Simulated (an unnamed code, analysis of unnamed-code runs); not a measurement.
## Bi_Al in AlN (P6_3mc): configuration coordinates and capture (+1/0)

How strongly does a change of charge at Bi_Al couple to the lattice of AlN (P6_3mc)? We take a cell of 72 host atoms with 1 Al taken out and 1 Bi put in, with the states relaxed beforehand.

Method: plane-wave PAW DFT, PBE; two charge states of a defect supercell on the line between their minima, with what follows for optical transitions and capture, in the unnamed code.

## (1) The structure

The cell holds 72 atoms: 35 Al, 36 N and 1 Bi. Cell: a = 9.389 Å, b = 9.389 Å, c = 10.035 Å, α = 90.0°, β = 90.0°, γ = 120.0°. It derives from AlN (space group P6_3mc). Nearest the centre at fractional (0.444, 0.556, 0.500): Bi34 at 0.11 Å, N43 at 2.17 Å, N11 at 2.17 Å, N35 at 2.18 Å, N40 at 2.58 Å, N36 at 3.15 Å, Al42 at 3.16 Å, Al10 at 3.16 Å.

As a file:

```xyz
72
Lattice="9.3893 0.0000 0.0000 -4.6946 8.1313 0.0000 0.0000 0.0000 10.0348" Properties=species:S:1:pos:R:3 pbc="T T T"
Al    1.5737    0.8880    2.4965
Al   -0.0214    1.7732    4.9879
N     1.5737    0.9017    4.4240
N     0.0120    1.7602    1.8960
Al    1.5737    0.9015    7.5021
Al    0.0001    1.7624   10.0401
N     1.5737    0.8941    9.4154
N     0.0096    1.8191    6.9153
Al   -0.0151    3.5925    2.3737
Al   -1.5938    4.4968    4.9879
N    -0.1924    3.4901    4.2597
N    -1.5884    4.5322    1.8960
Al   -0.0408    3.5777    7.6614
Al   -1.5924    4.5207   10.0401
N    -0.0655    3.5634    9.5506
N    -1.5385    4.5007    6.9153
Al   -1.5629    6.3207    2.4965
Al   -3.1209    7.2203    5.0048
N    -1.5510    6.3139    4.4240
N    -3.1209    7.2203    1.9051
Al   -1.5512    6.3140    7.5021
Al   -3.1209    7.2203   10.0146
N    -1.5576    6.3177    9.4154
N    -3.1209    7.2203    6.9164
Al    4.7033    0.8958    2.5018
Al    3.1688    1.7732    4.9879
N     4.7105    0.9000    4.4143
N     3.1354    1.7602    1.8960
Al    4.7059    0.8973    7.5029
Al    3.1473    1.7624   10.0401
N     4.7050    0.8968    9.4125
N     3.1377    1.8191    6.9153
Al    3.1625    3.5925    2.3737
Bi    1.5737    4.5098    5.1240
N     3.3398    3.4901    4.2597
N     1.5737    4.5098    1.8675
Al    3.1882    3.5777    7.6614
Al    1.5737    4.5098    9.8791
N     3.2129    3.5634    9.5506
N     1.5737    4.5098    7.5890
Al    1.5737    6.3444    2.3737
Al    0.0013    7.2595    4.9879
N     1.5737    6.5492    4.2598
N    -0.0267    7.2371    1.8960
Al    1.5737    6.3741    7.6614
Al   -0.0188    7.2463   10.0401
N     1.5737    6.4026    9.5506
N     0.0255    7.2097    6.9153
Al    7.8334    0.8958    2.5018
Al    6.2683    1.7994    4.9968
N     7.8261    0.9000    4.4143
N     6.2683    1.7994    1.9026
Al    7.8307    0.8973    7.5029
Al    6.2683    1.7994   10.0122
N     7.8316    0.8968    9.4125
N     6.2683    1.7994    6.9148
Al    6.2683    3.6065    2.5018
Al    4.7412    4.4967    4.9879
N     6.2683    3.5981    4.4143
N     4.7358    4.5322    1.8960
Al    6.2683    3.6035    7.5029
Al    4.7398    4.5207   10.0401
N     6.2683    3.6045    9.4125
N     4.6859    4.5007    6.9153
Al    4.7103    6.3207    2.4965
Al    3.1461    7.2595    4.9879
N     4.6984    6.3139    4.4240
N     3.1741    7.2371    1.8960
Al    4.6986    6.3140    7.5021
Al    3.1662    7.2463   10.0401
N     4.7050    6.3177    9.4154
N     3.1219    7.2097    6.9153
```

The host's dielectric constants go in as inputs: (4.49, 4.49, 4.72) for the electrons alone, (8.15, 8.15, 9.65) with the ions, computed on the host (DFPT, PBEsol, on the r2SCAN cell), and a cell off the functional's own equilibrium shifts the ionic part.

The cell's shortest repeat is 9.4 Å.

Found beforehand by place-levels on the two relaxed states: the level (+1/0) lies 1.68 eV above the valence top of a gap of 4.02 eV (PBE). Its points were sampled on a finer mesh than the zone-centre runs below, since the zone centre alone misses the host's energy in this cell.

## (2) Charge 0 at its own minimum

This point is the zero of the line: the relaxed structure of the state that holds the electron.

cc1.q0.l0/input.yaml reads:

```yaml
crystal:
  lattice:
    - [9.38927087, 9.0e-08, 0.0]
    - [-4.69463551, 8.13134706, 0.0]
    - [0.0, 0.0, 10.03480661]
  atoms:
    - { symbol: Al, position: [0.22220998443, 0.10920964404, 0.24878393305] }
    - { symbol: Al, position: [0.10675899101, 0.21807115297, 0.49706210587] }
    - { symbol: "N", position: [0.22305215378, 0.11089373271, 0.44087022091] }
    - { symbol: "N", position: [0.10950963036, 0.2164686175, 0.18894664688] }
    - { symbol: Al, position: [0.22303693286, 0.11086350566, 0.74760432832] }
    - { symbol: Al, position: [0.10838246667, 0.2167471897, 1.00052767311] }
    - { symbol: "N", position: [0.22258653899, 0.10996225909, 0.93827337165] }
    - { symbol: "N", position: [0.11288606739, 0.22371925805, 0.6891356722] }
    - { symbol: Al, position: [0.21929311958, 0.44181031989, 0.23654336128] }
    - { symbol: Al, position: [0.1067598022, 0.5530147228, 0.49706192581] }
    - { symbol: "N", position: [0.19411388566, 0.42922020519, 0.42449739898] }
    - { symbol: "N", position: [0.10950942393, 0.55736789958, 0.18894638929] }
    - { symbol: Al, position: [0.21564761589, 0.43998764564, 0.7634852894] }
    - { symbol: Al, position: [0.10838279892, 0.55596151314, 1.00052753849] }
    - { symbol: "N", position: [0.21213809316, 0.4382321838, 0.95175041819] }
    - { symbol: "N", position: [0.11288607737, 0.55349414199, 0.68913522819] }
    - { symbol: Al, position: [0.22221008798, 0.77732735912, 0.24878384672] }
    - { symbol: Al, position: [0.11158221893, 0.88795430982, 0.49874449753] }
    - { symbol: "N", position: [0.22305205315, 0.77648509103, 0.44087011948] }
    - { symbol: "N", position: [0.11158252226, 0.88795464752, 0.18984838493] }
    - { symbol: Al, position: [0.22303679166, 0.77650085541, 0.74760438995] }
    - { symbol: Al, position: [0.11158261595, 0.88795444539, 0.99798332635] }
    - { symbol: "N", position: [0.2225866554, 0.77695052993, 0.9382733486] }
    - { symbol: "N", position: [0.11158239318, 0.88795469467, 0.68923975478] }
    - { symbol: Al, position: [0.55600152061, 0.11016414656, 0.24931499588] }
    - { symbol: Al, position: [0.44652300057, 0.21806994449, 0.49706174918] }
    - { symbol: "N", position: [0.55703438876, 0.11067922213, 0.43989975087] }
    - { symbol: "N", position: [0.44216930219, 0.21646810721, 0.18894603681] }
    - { symbol: Al, position: [0.55637738639, 0.1103527531, 0.74768745201] }
    - { symbol: Al, position: [0.44357540659, 0.21674706338, 1.00052729825] }
    - { symbol: "N", position: [0.55625332209, 0.11028953874, 0.93798498081] }
    - { symbol: "N", position: [0.44604341856, 0.2237196031, 0.68913558681] }
    - { symbol: Al, position: [0.5577280934, 0.44180997512, 0.2365425531] }
    - { symbol: Bi, position: [0.44491564805, 0.55461744215, 0.51062169586] }
    - { symbol: "N", position: [0.57031780774, 0.42921786759, 0.42449695128] }
    - { symbol: "N", position: [0.44491604761, 0.55462143471, 0.18610402374] }
    - { symbol: Al, position: [0.55954947755, 0.43998802604, 0.76348579059] }
    - { symbol: Al, position: [0.4449157462, 0.55462007035, 0.98448398645] }
    - { symbol: "N", position: [0.56130485792, 0.43823209381, 0.95175084228] }
    - { symbol: "N", position: [0.44491621409, 0.55462237759, 0.75627151555] }
    - { symbol: Al, position: [0.55772746885, 0.78024429414, 0.23654521654] }
    - { symbol: Al, position: [0.44652255677, 0.89277741146, 0.49706210187] }
    - { symbol: "N", position: [0.57031563365, 0.80542182081, 0.4244993539] }
    - { symbol: "N", position: [0.44216981059, 0.8900277115, 0.18894631305] }
    - { symbol: Al, position: [0.5595507971, 0.78389150779, 0.76348437274] }
    - { symbol: Al, position: [0.44357579901, 0.8911537263, 1.00052726084] }
    - { symbol: "N", position: [0.56130453977, 0.78739839397, 0.95174969793] }
    - { symbol: "N", position: [0.44604334811, 0.88665208832, 0.68913545551] }
    - { symbol: Al, position: [0.88937342774, 0.11016419497, 0.24931539995] }
    - { symbol: Al, position: [0.77824925176, 0.22128774461, 0.49794417182] }
    - { symbol: "N", position: [0.88885670704, 0.11068001608, 0.43990004026] }
    - { symbol: "N", position: [0.77824949834, 0.22128819015, 0.18959892308] }
    - { symbol: Al, position: [0.88918536445, 0.11035252945, 0.74768753635] }
    - { symbol: Al, position: [0.77824965635, 0.22128814893, 0.99774393883] }
    - { symbol: "N", position: [0.88924723531, 0.11028985234, 0.93798509099] }
    - { symbol: "N", position: [0.77824907328, 0.22128817826, 0.6890815898] }
    - { symbol: Al, position: [0.88937329785, 0.44353615028, 0.24931528341] }
    - { symbol: Al, position: [0.78146586491, 0.55301376248, 0.49706161442] }
    - { symbol: "N", position: [0.88885765487, 0.44250313612, 0.43990002358] }
    - { symbol: "N", position: [0.78306938367, 0.55736801599, 0.18894603092] }
    - { symbol: Al, position: [0.88918494125, 0.44316005567, 0.74768718326] }
    - { symbol: Al, position: [0.78278957977, 0.55596149155, 1.00052735189] }
    - { symbol: "N", position: [0.88924766105, 0.44328421824, 0.93798475812] }
    - { symbol: "N", position: [0.77581755096, 0.55349394837, 0.68913519264] }
    - { symbol: Al, position: [0.89032761192, 0.77732728362, 0.24878399847] }
    - { symbol: Al, position: [0.78146505594, 0.89277759586, 0.49706205842] }
    - { symbol: "N", position: [0.88864291024, 0.7764847062, 0.440870293] }
    - { symbol: "N", position: [0.78306851912, 0.89002782167, 0.18894663777] }
    - { symbol: Al, position: [0.88867401093, 0.77650072152, 0.74760455827] }
    - { symbol: Al, position: [0.78278892438, 0.89115419193, 1.00052741176] }
    - { symbol: "N", position: [0.88957453978, 0.77695061315, 0.93827354771] }
    - { symbol: "N", position: [0.77581868283, 0.88665192725, 0.68913556635] }
  host:
    repeats: [3, 3, 2]
    atoms:
      - { symbol: Al, position: [0.66666667, 0.33333333, 0.49923537] }
      - { symbol: Al, position: [0.33333333, 0.66666667, 0.99923537] }
      - { symbol: "N", position: [0.66666667, 0.33333333, 0.88076463] }
      - { symbol: "N", position: [0.33333333, 0.66666667, 0.38076463] }
basis:
  ecutwfc: 420
  xc_grid: 2
hamiltonian:
  xc: pbe
  pseudopotentials: { kind: paw, paw: { folder: soft_1 } }
kpoints:
  mp_grid: { grid: [1, 1, 1] }
scf:
  occupations: { method: fermi_dirac, width: 0.01 }
  max_iter: 80
output:
  forces: true
  charged_corrections:
    epsilon: [4.49, 4.49, 4.72]
    static_epsilon: [8.15, 8.15, 9.65]
    defect_position: [0.444444, 0.555556, 0.499618]
  eigenvalues: true
checkpoint:
  read: "../q0.relax_smeared.run"
  write: "../cc1.q0.l0.run"
  compress: false
  write_wavefunctions: false
  write_every: 100000
```

Started as:

```console
dft run input.yaml --threads 4 --pin off --max-ram 7536MiB --backend cpu --events-out ev --progress --plain --runs-dir out
```

Numbers of over 12 decimals in the logs are rounded to 6 here.

The program printed:

```text
[... repeated set-up lines and file paths are left out, and long positions are rounded to six places ...]
Warning: the atoms were moved onto the symmetric positions of the space group found under crystal.symmetry.tolerance 1.0e-5 (fractional; [...]
Warning: checkpoint.read: the run can stay near the saved state's solution: 11 site(s) moved relative to the saved geometry (max |Δs| = 3.767e-6 fractional); [...]
Engine: dft, aarch64-unknown-linux-gnu
Pseudopotentials: kind: paw
Pseudopotential: Al, paw, valence charge 3, recommended cutoff 420 eV (normal), soft_1/Al.paw
Pseudopotential: N, paw, valence charge 5, recommended cutoff 420 eV (normal), soft_1/N.paw
Pseudopotential: Bi, paw, valence charge 15, recommended cutoff 420 eV (normal), soft_1/Bi.paw
Functional definition: PBE
  parameter kappa = 0.804
  parameter beta = 0.066725
  exchange = pbe_x(kappa = kappa, mu = beta*pi^2/3)
  correlation = pbe_c(beta = beta)
Crystal: 72 atoms, lattice volume = 766.132 Å³
Basis set: ecut = 420 eV, 14913 PW (Γ), exchange–correlation on 128×128×144 points (8 copies of the dense FFT grid, shifted against one another)
Bands: 222, of which v1, the nominal top of the filled ones, is band 150 counted from 1 (149 counted from 0)
Symmetry: 6 space group operations
Space group: P3m1 (ITA 156), of the structure as read, at distance tolerance 9.2e-5 Å
k-points: 1
Non-local potential: Al, projectors of the file, l = 0: 2, l = 1: 2, l = 2: 1
Non-local potential: N, projectors of the file, l = 0: 2, l = 1: 2, l = 2: 1
Non-local potential: Bi, projectors of the file, l = 0: 2, l = 1: 2, l = 2: 2, l = 3: 1
PAW form: soft (Blöchl's): semilocal exchange-correlation on the pseudo side does not see the compensation charge
PAW one-centre angular grid: Al, 110 points (default); XC on 64 Gauss nodes
PAW one-centre angular grid: N, 110 points (default); XC on 64 Gauss nodes
PAW one-centre angular grid: Bi, 590 points (default); XC on 64 Gauss nodes
Initial density: read from a saved state, or passed on in memory by an earlier SCF of this step, an earlier step, the calling program or the single point that the run made first, carried with its atoms to this geometry
Initial wavefunctions: pseudopotential atomic-orbital guess
Functional: x = pbe(κ = 0.804, μ = 0.219515), c = pbe(β = 0.066725)
iter 1 solved again at ethr=8.17e-8 eV; its pass at ethr=3.10e-3 eV (dr2=2.45e-4 eV) is discarded
SCF iter   1: F=—  HF=-45124.782351 eV  |F-HF|=—  |Δ(HF+E_count)|=         —  Δρ=5.67e-6  dr2=1.36e-7  ethr=8.17e-8  ⟨swp⟩=13.0  Hψ=1887  notcnv=0
preconditioner: auto → Resta (q_TF=auto, 2.334 Å⁻¹)  ε∞=4.0  [insulator: Δε(μ)=2.724 eV  Ē_g=13.426 eV  σ=0.010 eV  W_gap=1.00  n_scr=162 (ndim 8)  ℏωp=23.2 eV  f_vac=0.000  D(μ)=0.00/eV (n_scr^D=0)  ε∞_Penn≈4.0]
SCF iter   2: F=—  HF=-45124.781464 eV  |F-HF|=—  |Δ(HF+E_count)|=   8.87e-4  Δρ=2.65e-6  dr2=3.07e-8  ethr=3.33e-11  ⟨swp⟩=11.0  Hψ=1497  notcnv=0
iter 3 did not close the SCF: its close was put off for the readings that it lacked (scf_convergence_deferred on its scf_iter line)
SCF iter   3: F=-45124.781464 eV  HF=-45124.781464 eV  |F-HF|=1.00e-9  |Δ(HF+E_count)|=   2.07e-9  Δρ=1.80e-6  dr2=1.39e-8  ethr=1.02e-11  ⟨swp⟩=1.0  Hψ=154  notcnv=0
automatic band count: iteration 3 solves 173 bands in place of 222: the levels show a gap, and the empty bands left out lie too high to hold charge; the band table lists the bands solved (type scf.n_extra_bands for more)
iter 4 did not close the SCF: its close was put off for the readings that it lacked (scf_convergence_deferred on its scf_iter line)
SCF iter   4: F=-45124.781464 eV  HF=-45124.781464 eV  |F-HF|=5.09e-11  |Δ(HF+E_count)|=   1.84e-9  Δρ=1.00e-6  dr2=4.18e-9  ethr=4.62e-12  ⟨swp⟩=1.0  Hψ=154  notcnv=0
iter 5 did not close the SCF: its close was put off for the readings that it lacked (scf_convergence_deferred on its scf_iter line)
SCF iter   5: F=-45124.781464 eV  HF=-45124.781464 eV  |F-HF|=5.09e-11  |Δ(HF+E_count)|=  7.93e-10  Δρ=5.57e-7  dr2=1.31e-9  ethr=1.39e-12  ⟨swp⟩=1.0  Hψ=154  notcnv=0
SCF iter   6: F=-45124.781464 eV  HF=-45124.781464 eV  |F-HF|=0.00e0  |Δ(HF+E_count)|=  2.04e-10  Δρ=3.58e-7  dr2=5.31e-10  ethr=1.00e-12  ⟨swp⟩=1.0  Hψ=331  notcnv=0
SCF 1 converged in 6 iterations: F = -45124.781464 eV  dr2 = 5.31e-10
  greatest PAW one-centre occupation: 0.989 electrons in one spin orbital (limit 2), on the Bi atom at site 33 (counted from 0), in its partial waves of l = 2
SCF converged after 6 iterations
Free energy (F): -45124.781464 eV
Harris-Foulkes:  -45124.781464 eV  (|F-HF|=0.00e0)
Internal energy: -45124.781464 eV  (E = F + TS)
E sigma→0 (E₀):  -45124.781464 eV
Fermi energy:    10.170829 eV
--- Per-component energies (eV) ---
  E_band       = 484.269167
  E_kinetic    = 5878.548001
  E_local      = -9158.019740  (includes V_loc(G=0)·N_el)
  E_nonlocal   = 1999.183608
  E_hartree    = 3437.013002
  E_xc         = -3680.846888
  E_vxc        = -3954.896655  (∫ρ·V_xc dr)
  E_paw        = -31714.125896  (= ΣΔE_a)
  E_vpaw       = -1154.603766  (= ΣTr[D̂ρ^β])
  E_aug_tail   = 0.031743  (compensation charges beyond the density's cutoff)
  E_ewald      = -11886.565295
  E_smearing   = -0.000000  (= −TS)
  E_closure    = -0.000000  (closes the sum)
  Σ components = -45124.781464   (vs F -45124.781464, Δ=0.00e0)
--- Forces (eV/Å), atoms counted from 1 ---
  atom   1  Al     0.00000000    -0.00028111    -0.00025387
  atom   2  Al     0.00004881    -0.00000810     0.00063369
  [... 7 atoms left out ...]
  atom  10  Al     0.00001740     0.00004632     0.00063369
  atom  11  N     -0.00090985    -0.00052530     0.00031731
  [... 22 atoms left out ...]
  atom  34  Bi    -0.00000000     0.00000000     0.00026258
  atom  35  N      0.00090985    -0.00052530     0.00031731
  atom  36  N     -0.00000000    -0.00000000     0.00166505
  [... 3 atoms left out ...]
  atom  40  N     -0.00000000    -0.00000000    -0.00174567
  [... 1 atom left out ...]
  atom  42  Al    -0.00003142    -0.00003823     0.00063369
  atom  43  N     -0.00000000     0.00105061     0.00031731
  [... 22 atoms left out ...]
  atom  66  Al     0.00003142    -0.00003823     0.00063369
  [... 6 atoms left out ...]
  max |Σ_I F_I| component: 5.76e-5 eV/Å
--- Band table (eV) ---
  k-point 0: bands = ["-14.1529", "-14.1529", "-14.0977", "-14.0624", [... 165 left out ...] "13.5465", "13.5503", "13.6222", "13.8114"]
```

Elapsed: 5.2 s, on 4 threads of Arm Neoverse V2, shared host; peak memory 0.86 GiB; 19 s of CPU time.

## (3) The two energy curves

To see how much energy the lattice takes up, both states are solved on one line of structures that joins their minima and runs past them.

Structures on the straight line R(λ) = R₀ + λ (R₁ − R₀), with the centre of mass held: λ = 0 is the minimum of charge 0, λ = 1 that of charge +1. Each run starts from a saved state.

One of them, charge +1, moment 1, at λ = -0.4:

The input cc1.qp1_M1.lm0.4/input.yaml repeats cc1.q0.l0/input.yaml but for the atoms, which stand at λ = -0.4, and these sections:

```yaml
total_charge: 1
magnetization:
  spin_polarized: true
  initial_magnetization: 1
  spin_locking: { lock_magnetization: hard }
output:
  forces: true
  charged_corrections:
    epsilon: [4.49, 4.49, 4.72]
    static_epsilon: [8.15, 8.15, 9.65]
    defect_position: [0.444444, 0.555556, 0.499618]
checkpoint:
  read: "../qp1_M1.relax_smeared.run"
  write: "../cc1.qp1_M1.lm0.4.run"
  compress: false
  write_wavefunctions: false
  write_every: 100000
```

The program printed:

```text
[...]
Crystal: 72 atoms, lattice volume = 766.132 Å³
Basis set: ecut = 420 eV, 14913 PW (Γ), exchange–correlation on 128×128×144 points (8 copies of the dense FFT grid, shifted against one another)
Bands: 222, of which v1, the nominal top of the filled ones, is band 150 counted from 1 (149 counted from 0)
Symmetry: 6 space group operations
[...]
E_corr1          = +0.490833  (monopole, q²α_M/2ε̄L, of the cell on which ε is isotropic)
  F Makov-Payne    = n/a  (the rows are of the electrons' constant alone; dft place-levels tells what screens the charge)
  no potential alignment in this run, which stands beside a crystal: run the host's input off dft write-host-input, and read the two finished runs by dft place-levels (neither reads a slab, a wire or a sheet, whose cell leaves a vacuum)
--- Band table (eV) ---
[...]
[key lines of the parts left out:]
SCF converged after 11 iterations
Magnetization: 1.0000 μB (150.0000 up, 149.0000 down)
Free energy (F): -45132.883188 eV
Fermi energy:    7.725421 (↑ 9.112038, ↓ 7.701754) eV
```

Elapsed: 13 s, on 4 threads; peak memory 1.3 GiB; 51 s of CPU time.

One of them, charge 0, at λ = -0.4:

The input cc1.q0.lm0.4/input.yaml has the atoms of cc1.qp1_M1.lm0.4/input.yaml; these sections differ:

```yaml
checkpoint:
  read: "../q0.relax_smeared.run"
  write: "../cc1.q0.lm0.4.run"
  compress: false
  write_wavefunctions: false
  write_every: 100000
```

Left out against it: total_charge and magnetization.

The program printed:

```text
[...]
Crystal: 72 atoms, lattice volume = 766.132 Å³
Basis set: ecut = 420 eV, 14913 PW (Γ), exchange–correlation on 128×128×144 points (8 copies of the dense FFT grid, shifted against one another)
Bands: 222, of which v1, the nominal top of the filled ones, is band 150 counted from 1 (149 counted from 0)
Symmetry: 6 space group operations
[...]
k-points: 1
[...]
[... 4 atoms left out ...]
  atom  40  N     -0.00000000    -0.00000000    -0.65064815
  [... 1 atom left out ...]
  atom  42  Al    -0.26776410     0.11411277     0.10509775
  atom  43  N      0.00000001    -0.54080782     0.26979963
  [... 14 atoms left out ...]
  atom  58  Al     0.23270661     0.17483413     0.10509775
  [... 7 atoms left out ...]
  atom  66  Al     0.26776410     0.11411277     0.10509775
  [... 6 atoms left out ...]
  max |Σ_I F_I| component: 1.04e-4 eV/Å
--- Band table (eV) ---
[...]
[key lines of the parts left out:]
SCF converged after 7 iterations
Free energy (F): -45124.705879 eV
Fermi energy:    9.824639 eV
```

The job ended after 4.3 s (4 threads; peak memory 0.87 GiB).

Energies over each state's lowest point (eV):

```tsv
λ	Q (amu½ Å)	charge +1, moment 1	charge 0
-0.4	-0.801	0.9830	0.0756
0	0.000	0.5110	0.0000
0.5	1.002	0.1361	0.0994
1	2.004	0.0000	0.4045
1.4	2.805	0.1029	0.8299
```

The 10 points took 84 s together, 7.1 s each at the median.

On a common scale the upper curve is charge +1 with an electron at the conduction bottom, so its minimum is set 2.34 eV (gap less level) over that of charge 0.

(Continued in part 2 of 2.)

[Logs are printed without paths, hosts, clocks, repeated set-up lines and the standing remarks that a program may print on its own settings, such as how far it seeks lower states.]

[Hosts, paths, dates, database ids (printed as entryN), source tags and the programs' standing remarks are cut or masked in the printed files.]

[For some hosts the program warned that the k-mesh of the response run may be too coarse for force constants and the static dielectric constant; such warnings are not shown here.]
